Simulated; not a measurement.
# NaCl (Fm-3m): V_Na-V_Cl, q = 0

How does the lattice of NaCl (Fm-3m) respond to V_Na-V_Cl at charge 0, and which states lie at the filling edge? The model is a cell of 54 host atoms with 1 Na and 1 Cl taken out.

Calculated with an electronic-structure code; plane-wave PAW DFT, PBEsol; relaxation and single points of a defect supercell.

This is a report of a sequence of runs, with most program output left out.

**1. Set-up**

The cell holds 52 atoms: 26 Na and 26 Cl. Its edges and angles: a = 11.883 Å, b = 11.883 Å, c = 11.883 Å, α = 60.0°, β = 60.0°, γ = 60.0°. It derives from NaCl (space group Fm-3m). Nearest the centre at fractional (0.583, 0.583, 0.417): Na32 at 3.13 Å, Na44 at 3.13 Å, Na34 at 3.13 Å, Cl31 at 3.13 Å, Na46 at 3.13 Å, Cl43 at 3.13 Å, Cl33 at 3.13 Å, Cl45 at 3.13 Å.

Structure file:

```xyz
52
Lattice="0.0000 8.4029 8.4029 8.4029 0.0000 8.4029 8.4029 8.4029 0.0000" Properties=species:S:1:pos:R:3 pbc="T T T"
Na    0.0000    0.0000    0.0000
Cl    2.8010    2.8010    2.8010
Na    2.8010    2.8010    0.0000
Cl    5.6019    5.6019    2.8010
Na    5.6019    5.6019    0.0000
Cl    8.4029    8.4029    2.8010
Na    2.8010    0.0000    2.8010
Cl    5.6019    2.8010    5.6019
Na    5.6019    2.8010    2.8010
Cl    8.4029    5.6019    5.6019
Na    8.4029    5.6019    2.8010
Cl   11.2038    8.4029    5.6019
Na    5.6019    0.0000    5.6019
Cl    8.4029    2.8010    8.4029
Na    8.4029    2.8010    5.6019
Cl   11.2038    5.6019    8.4029
Na   11.2038    5.6019    5.6019
Cl   14.0048    8.4029    8.4029
Na    0.0000    2.8010    2.8010
Cl    2.8010    5.6019    5.6019
Na    2.8010    5.6019    2.8010
Cl    5.6019    8.4029    5.6019
Na    5.6019    8.4029    2.8010
Cl    8.4029   11.2038    5.6019
Na    2.8010    2.8010    5.6019
Cl    5.6019    5.6019    8.4029
Na    5.6019    5.6019    5.6019
Na    8.4029    8.4029    5.6019
Cl   11.2038   11.2038    8.4029
Na    5.6019    2.8010    8.4029
Cl    8.4029    5.6019   11.2038
Na    8.4029    5.6019    8.4029
Cl   11.2038    8.4029   11.2038
Na   11.2038    8.4029    8.4029
Cl   14.0048   11.2038   11.2038
Na    0.0000    5.6019    5.6019
Cl    2.8010    8.4029    8.4029
Na    2.8010    8.4029    5.6019
Cl    5.6019   11.2038    8.4029
Na    5.6019   11.2038    5.6019
Cl    8.4029   14.0048    8.4029
Na    2.8010    5.6019    8.4029
Cl    5.6019    8.4029   11.2038
Na    5.6019    8.4029    8.4029
Cl    8.4029   11.2038   11.2038
Na    8.4029   11.2038    8.4029
Cl   11.2038   14.0048   11.2038
Na    5.6019    5.6019   11.2038
Cl    8.4029    8.4029   14.0048
Cl   11.2038   11.2038   14.0048
Na   11.2038   11.2038   11.2038
Cl   14.0048   14.0048   14.0048
```

The host's dielectric constants go in as inputs: 2.56 for the electrons alone, 6.02 with the ions, from a response run on this crystal (DFPT, PBEsol) at that run's own cell.

The cell's shortest repeat is 11.9 Å.

The total moment is held at 2 μB.

**2. Relaxing the atoms, PBEsol**

Each atom starts 0.05 Å or so off its site in a random direction: a symmetric start keeps its symmetry, and would miss off-centre moves and Jahn–Teller distortions. Forces are taken at one point at (¼, ¼, ¼). The moment is locked at 2 μB to get this spin state; other moments, where tried, are runs of their own.

File q0_M2.relax/input.yaml:

```yaml
crystal:
  lattice:
    - [0.0, 2.80096063, 2.80096063]
    - [2.80096063, 0.0, 2.80096063]
    - [2.80096063, 2.80096063, 0.0]
  atoms:
    - { symbol: Na, position: [0.0, 0.0, 0.0] }
    - { symbol: Cl, position: [0.5, 0.5, 0.5] }
  supercell: [3, 3, 3]
  defects: [{ vacancy: 50 }, { vacancy: 27 }]
basis:
  ecutwfc: 420
  xc_grid: 2
hamiltonian:
  xc: pbesol
  pseudopotentials: { kind: paw, paw: { folder: soft_1 }, xc_functional: pbe }
kpoints:
  mp_grid: { grid: [1, 1, 1], shift: [0.25, 0.25, 0.25] }
magnetization:
  spin_polarized: true
  initial_magnetization: 2
  spin_locking: { lock_magnetization: hard }
scf:
  occupations: { method: fixed }
  max_iter: 100
output:
  forces: true
  charged_corrections:
    epsilon: 2.56
    static_epsilon: 6.02
    defect_position: [0.583333, 0.583333, 0.416667]
relax:
  f_tol: 0.02
  max_steps: 80
  random_displacement: { amplitude: 0.05, seed: 605 }
checkpoint:
  write: "../q0_M2.relax.run"
  compress: false
  write_wavefunctions: true
  write_every: 100000
```

On the command line:

```bash
$ dft run input.yaml --threads 4 --pin off --max-ram 7536MiB --backend cpu --events-out ev --progress --plain --runs-dir out
```

It took 2.8 min on 4 threads of Arm Neoverse V2, shared host; peak memory 2.8 GiB.

Residual by cycle:

cycle, log10 residual and a bar from the least value:
```
        1        1.8 ##############################
       10       -0.3 ##########
       19       -0.8 #####
       28       -0.5 ########
       37       -1.4 
       46       -0.9 #####
       55       -0.5 ########
       64       -1.3 #
       73       -0.8 #####
       82       -0.8 #####
       91       -1.2 ##
      100       -1.2 ##
```

The run stopped without converging, so none of its numbers is a property of the system.

After 100 cycles the residual stands at 0.062, against 0.053 at cycle 51 and a least value of 0.016. The cap of 100 cycles in the input ended the loop.

The program's message: “Error: did not converge after 100 iterations: dr2 = 6.17e-2 (threshold 1.00e-5), under the density mixer `msr1`, which `scf.mixing.algorithm: auto` chose by the deck's other keys (a typed `msr1` with …”

**3. Geometry**

The mend: a small smearing, so that levels that cross can share an electron.

q0_M2.relax_smeared/input.yaml, as its differences from q0_M2.relax/input.yaml of step 2:

```diff
@@ -23,3 +23,3 @@
 scf:
-  occupations: { method: fixed }
+  occupations: { method: fermi_dirac, width: 0.01 }
   max_iter: 100
@@ -36,3 +36,3 @@
 checkpoint:
-  write: "../q0_M2.relax.run"
+  write: "../q0_M2.relax_smeared.run"
   compress: false
```

The job ended after 3 min (4 threads; peak memory 3.2 GiB).

Relaxation path:

```
step  energy less that of the first step (eV)  largest force component (eV/Å)
   1                                   0.0000                          0.2097
   2                                  -0.1974                          0.0943
   3                                  -0.2310                          0.0097
   4                                  -0.2310                          0.0097
```

The atoms that moved most (Å, from the sites as typed, ahead of the random displacement, the mean shift of all atoms taken out):

```
atom      dx      dy      dz  length
Cl49  -0.003   0.002   0.110   0.110
Cl45   0.002   0.087  -0.014   0.089
Cl31   0.002  -0.083  -0.017   0.085
Cl43  -0.081   0.002  -0.014   0.083
Cl33   0.079   0.000  -0.016   0.080
Na36   0.000   0.032  -0.047   0.057
Na32   0.003   0.051   0.022   0.056
Na34  -0.053  -0.005   0.015   0.055
```

The largest force component ends at 0.0097 eV/Å, within the tolerance of 0.02 eV/Å. The energy fell by 0.23 eV, counted from the randomly displaced start.

Neighbours of the ideal centre at the end:

```
atom  distance (Å)
Na46         3.073
Na34         3.079
Na44         3.082
Na32         3.085
Cl33         3.193
Cl45         3.195
Cl43         3.197
Cl31         3.205
```

**4. Levels and charges at this geometry**

Defect states can disperse in a cell of this size, so the energy is taken again at a 2×2×2 shifted mesh, on the relaxed structure. This run also reports how far each state near the gap is spread, and the spin density at the nuclei.

The sampling is now a 2×2×2 shifted mesh.

File q0_M2.point/input.yaml:

```yaml
crystal:
  checkpoint: "../q0_M2.relax_smeared.run"
  host: checkpoint
basis:
  ecutwfc: 420
  xc_grid: 2
hamiltonian:
  xc: pbesol
  pseudopotentials: { kind: paw, paw: { folder: soft_1 }, xc_functional: pbe }
kpoints:
  mp_grid: { grid: [2, 2, 2], shift: [0.5, 0.5, 0.5] }
magnetization:
  spin_polarized: true
  initial_magnetization: 2
  spin_locking: { lock_magnetization: hard }
scf:
  occupations: { method: fermi_dirac, width: 0.01 }
  max_iter: 100
output:
  forces: true
  eigenvalues: true
  charged_corrections:
    epsilon: 2.56
    static_epsilon: 6.02
    defect_position: [0.583333, 0.583333, 0.416667]
  eigenstates: { localisation: true }
  populations: true
  efg: {}
  band_densities: [{ bands: [v1, v1] }, { bands: [c1, c1] }]
  write_density: true
  write_potential: true
  volumetric_format: npy
  elf: true
checkpoint:
  read: "../q0_M2.relax_smeared.run"
  write: "../q0_M2.point.run"
  compress: false
  write_wavefunctions: false
  write_every: 100000
```

Run time: 5.1 min. Hardware: 4 threads; peak memory 5.6 GiB.

Under PBEsol at a 2×2×2 shifted mesh the largest force component on this structure is 0.05 eV/Å.

From eigenstates.tsv, first k-point; energies on the run's zero. The participation number counts the atoms that a state is spread over, of 52; bands count from 0.

```
spin  band  energy (eV)  occupation  participation  largest share on  share
down   200        0.600        1.00           17.6              Cl31   0.09
down   201        0.618        1.00           23.6              Cl29   0.08
down   202        0.647        1.00           22.6              Cl43   0.07
down   203        0.662        1.00           22.2              Cl43   0.08
down   204        0.695        1.00           12.9              Cl49   0.20
down   205        0.786        0.60            8.9              Cl43   0.19
down   206        0.810        0.12           13.8              Cl49   0.18
down   207        0.811        0.10           17.3              Cl33   0.15
down   208        5.817        0.00           25.9              Na28   0.08
down   209        6.777        0.00           27.4              Na28   0.08
down   210        7.407        0.00           48.6              Na34   0.03
  up   203        0.614        1.00           21.1              Cl49   0.09
  up   204        0.632        1.00           24.5              Cl49   0.10
  up   205        0.668        1.00           12.5              Cl43   0.14
  up   206        0.744        1.00           26.3              Cl33   0.06
  up   207        0.746        1.00           26.0              Cl49   0.07
  up   208        5.147        1.00           10.3              Na28   0.16
  up   209        6.434        0.00           47.4              Na28   0.04
  up   210        7.297        0.00           42.2              Na34   0.05
  up   211        7.551        0.00           22.9              Na34   0.09
  up   212        7.663        0.00           34.0              Na28   0.08
  up   213        7.852        0.00           46.0              Na28   0.04
```

Löwdin populations of the atoms near the centre, and their excess over far atoms of the same element, which can also hold differences between inequivalent host sites (the log counts sites from 0):

```
atom  distance from the centre (Å)  electrons  excess
Na46                          3.07      8.393   0.078
Na34                          3.08      8.394   0.078
Na44                          3.08      8.393   0.078
Na32                          3.09      8.393   0.078
Cl33                          3.19      7.580  -0.051
Cl45                          3.19      7.581  -0.050
Cl43                          3.20      7.584  -0.047
Cl31                          3.20      7.585  -0.046
```

The largest moments in the atoms' spheres: Cl33 0.10, Cl49 0.10, Cl45 0.09, Cl43 0.09, Cl31 0.09, Cl18 0.04 μB.

Contact couplings A = (2/3) μ0 ge μB gN μN ρs / (2S h), for each element's most abundant magnetic isotope:

```
atom  isotope  distance from the centre (Å)  contact spin density (e/Å³)  A (MHz)
Na28     23Na                          4.17                        0.680     59.6
Na34     23Na                          3.08                        0.480     42.1
Na32     23Na                          3.09                        0.479     41.9
Na46     23Na                          3.07                        0.477     41.8
Na44     23Na                          3.08                        0.477     41.8
Cl10     35Cl                          5.06                        0.445     14.4
Cl22     35Cl                          5.06                        0.443     14.4
Cl24     35Cl                          5.06                        0.434     14.1
Cl12     35Cl                          5.06                        0.434     14.1
Cl29     35Cl                          4.20                        0.353     11.5
```

Spin density in the ac plane at fractional y = 0.583, through the centre.

Ten even steps from '0' (-0.01 × 1e-2 e/Å³) to '9' (2.52 × 1e-2 e/Å³), each cell a mean:
```
000000000000000000000000000000000
000000000000000000000000000000000
000000000000000000000000000000000
000100000000001000000000000000000
000011000000001110000000001000000
000000000000000010000000001100000
000000000000000000000000000000000
000000001111111100000000000000000
000000011234443321000000000000000
000000012356776542100000000000000
000000012457998764210000000000000
000000001357999875321001243000000
000111000246899976431100268510000
000000000023678876432100136631000
000000000001246765432100001221000
000000000000123444321100000000000
000000000000001222221100000000000
000000000000000011111000000000000
000000000000000000000001232100000
000000000000001100000001377410000
000011000000001110000000158620000
000001000000000000000000012210000
000000000000000000000000000000000
000000000000000000000000000000000
```
Columns run along a (11.9 Å), rows up along c (11.9 Å).

Valence density in the ac plane at fractional y = 0.583, through the centre. It is the smooth field of the valence electrons, not physical close to the nuclei.

Ten even steps from '0' (0.05 × 1e-1 e/Å³) to '9' (9.75 × 1e-1 e/Å³), each cell a mean:
```
000000000000010000000000000000000
001100000000010000000000100000000
012321000000123210000001232100000
014675200000136752000001467520000
013699520000136995200001369952000
001357531000013575310000135753100
210012211012111122210121011222101
121000000002210000000022100000000
000000000000110000000001100000000
001000000000000000000000110000000
012321000000000000000001232100000
014675200000000000000001356421000
013699520000000000000000247752000
001367531000000000000000013542100
210112221012200000000000001121101
221000000001210000000000000000000
010000000000010000000000000000000
001000000000010000000000000000000
012321000000123210000000121100000
013675200000136752000001245310000
013699520000136995200001258742000
001357531000013575310000135652100
210012221012101122210121111222101
221000000001210000000012100000000
```
Columns run along a (11.9 Å), rows up along c (11.9 Å).

Electrostatic potential energy in the ac plane at fractional y = 0.583, through the centre. With pseudopotentials it is smooth inside the atoms' cores, unlike the true potential.

Ten even steps from '0' (-4.2 eV) to '9' (8.7 eV), each cell a mean:
```
655678888875445788888765557888887
776778889887766788898887677888988
886668899888876678888888766888888
875214788888852147888888521478888
776200478777762004777777620047777
566631367655676313676556763136765
235677777642356777776423567777764
213578888752135788887521357888875
644578898875445688888754457888887
776778899887766788998877667888988
887668899888888889999998766788888
885214788888999999999998642478888
776200477777889999999999840047777
567631367655678999999999985356765
235777777642246899999999999877764
213578888753135789999999999998875
544578898876545688999999999999887
776778889888766788999999999999988
887667888888876678899999888999988
886214788888852147888888754688888
776200477777762004777777730057777
566631367655666313676556664246765
235677777642356777776423567777764
213578888752135788887532357888875
```
Columns run along a (11.9 Å; values clipped at the 3rd and 97th percentile), rows up along c (11.9 Å).

From the caveats of place-levels on the PBEsol run of this state at a 2×2×2 shifted mesh, each cut to its opening words:

- charge 0 (2 μB): its alignment with the host at atomic sites is doubtful: the cell is too small to show whether the defect's potential has decayed: take a larger one
- charge 0 (2 μB): its moments are held at its close (magnetization.spin_locking), by a field of 2.254 eV a Bohr magneton, and its energy and levels are of the state that this [...]

**5. Results**

```json
{
  "charge": "0",
  "total moment": "2.00 μB, locked in the input",
  "energy over the lowest state of this charge, uncorrected": "4.57 eV",
  "energy gained in the first finished relaxation of this state as set up": "0.23 eV, from the randomly displaced start",
  "largest displacement from the ideal sites": "0.11 Å",
  "atoms nearest to the centre": "Na 3.07, Na 3.08, Na 3.08, Na 3.09, Cl 3.19, Cl 3.19, Cl 3.20, Cl 3.20 Å",
  "states at the filling edge": "filled in part"
}
```

What this shows: At charge 0 the cell relaxes by 0.23 eV from its start (a figure that depends in part on that start) in its first finished relaxation; after the last one (PBEsol) atoms stand up to 0.11 Å from the ideal sites. place-levels (PBEsol) holds charge 0 at 0 μB (lowest) and 2 μB (4.57 eV over the lowest), and puts (+1/0) at 0.00 eV (with band filling) and (0/−1) at 4.89 eV above the valence top, with a gap of 5.01 eV. Another run of this charge, with another spin or start, lies 4.57 eV lower under PBEsol at a 2×2×2 shifted mesh, so this is not the ground state. The energy fell by 0.231 eV from the randomly displaced start; against the sites as typed, Cl49 ends farthest off, by 0.11 Å, once the mean shift is taken out. Under PBEsol at a 2×2×2 shifted mesh, some levels at the filling edge are filled in part, under a smearing of 0.01 eV. Fixed occupations did not converge here, and a width of 0.01 eV did. Keep in mind: PBEsol makes the gap too small and tends to spread out bound carriers.

[Logs are printed without paths, hosts, clocks, repeated set-up lines and the standing remarks that a program may print on its own settings, such as how far it seeks lower states.]

[Hosts, paths, dates, database ids (printed as entryN), source tags and the programs' standing remarks are cut or masked in the printed files.]

[A defect's name tells the site on which it was built; relaxed atoms can leave that site.]

[For some hosts the program warned that the k-mesh of the response run may be too coarse for force constants and the static dielectric constant; such warnings are not shown here.]
